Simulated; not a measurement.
Rows from a G0W0 calculation on MgSiP2 (I-42d) (G0W0 on LDA, plane waves, PAW; PAW set soft_1; 4×4×4 mesh, 982 empty bands, screening to 190 eV, PAW set soft_1 files), in eV. Spin-orbit coupling is left out.

| row | k | band | start | Σx | Σc at the solution | Vxc |
| --- | --- | --- | --- | --- | --- | --- |
| A | Γ | v2 | 4.902 | -15.636 | 1.211 | -13.853 |
| B | Γ | c2 | 7.433 | -6.132 | -3.950 | -10.416 |
| C | Γ | c1 | 6.379 | -5.505 | -3.643 | -9.367 |
| D | Γ | v1 | 5.226 | -15.442 | 1.105 | -13.779 |

Q: Work out each quasiparticle level and how far it moved.

The quasiparticle equation reads E = start + Σx + Σc(E) − Vxc.

```
row  E (eV)  shift (eV)
  A   4.330      −0.573
  B   7.767      +0.334
  C   6.597      +0.218
  D   4.667      −0.558
```

The gap over the computed points goes from 1.15 eV to 1.93 eV.

Limits: not at the basis limit.

Run time: 27 s on 1 × NVIDIA GB200 with 24 threads of Arm Neoverse V2, shared host (G0W0, LDA, MgSiP2, 8 atoms, k-mesh 4×4×4, cutoff 420 eV, 982 empty bands, screening cutoff 190 eV, contour deformation).

[Paths, hosts, dates, memory and timing lines, banners, echoed tables and standing remarks are left out of the program output.]

[Logs are printed without paths, hosts, clocks, repeated set-up lines and the standing remarks that a program may print on its own settings, such as how far it seeks lower states.]

[Runs of the session that timed out or met a known fault of the program may be left out.]

[Cells called generated may have been cut or substituted from an entry of the Crystallography Open Database or the Materials Project.]

[Hosts, paths, dates, database ids (printed as entryN), source tags and the programs' standing remarks are cut or masked in the printed files.]
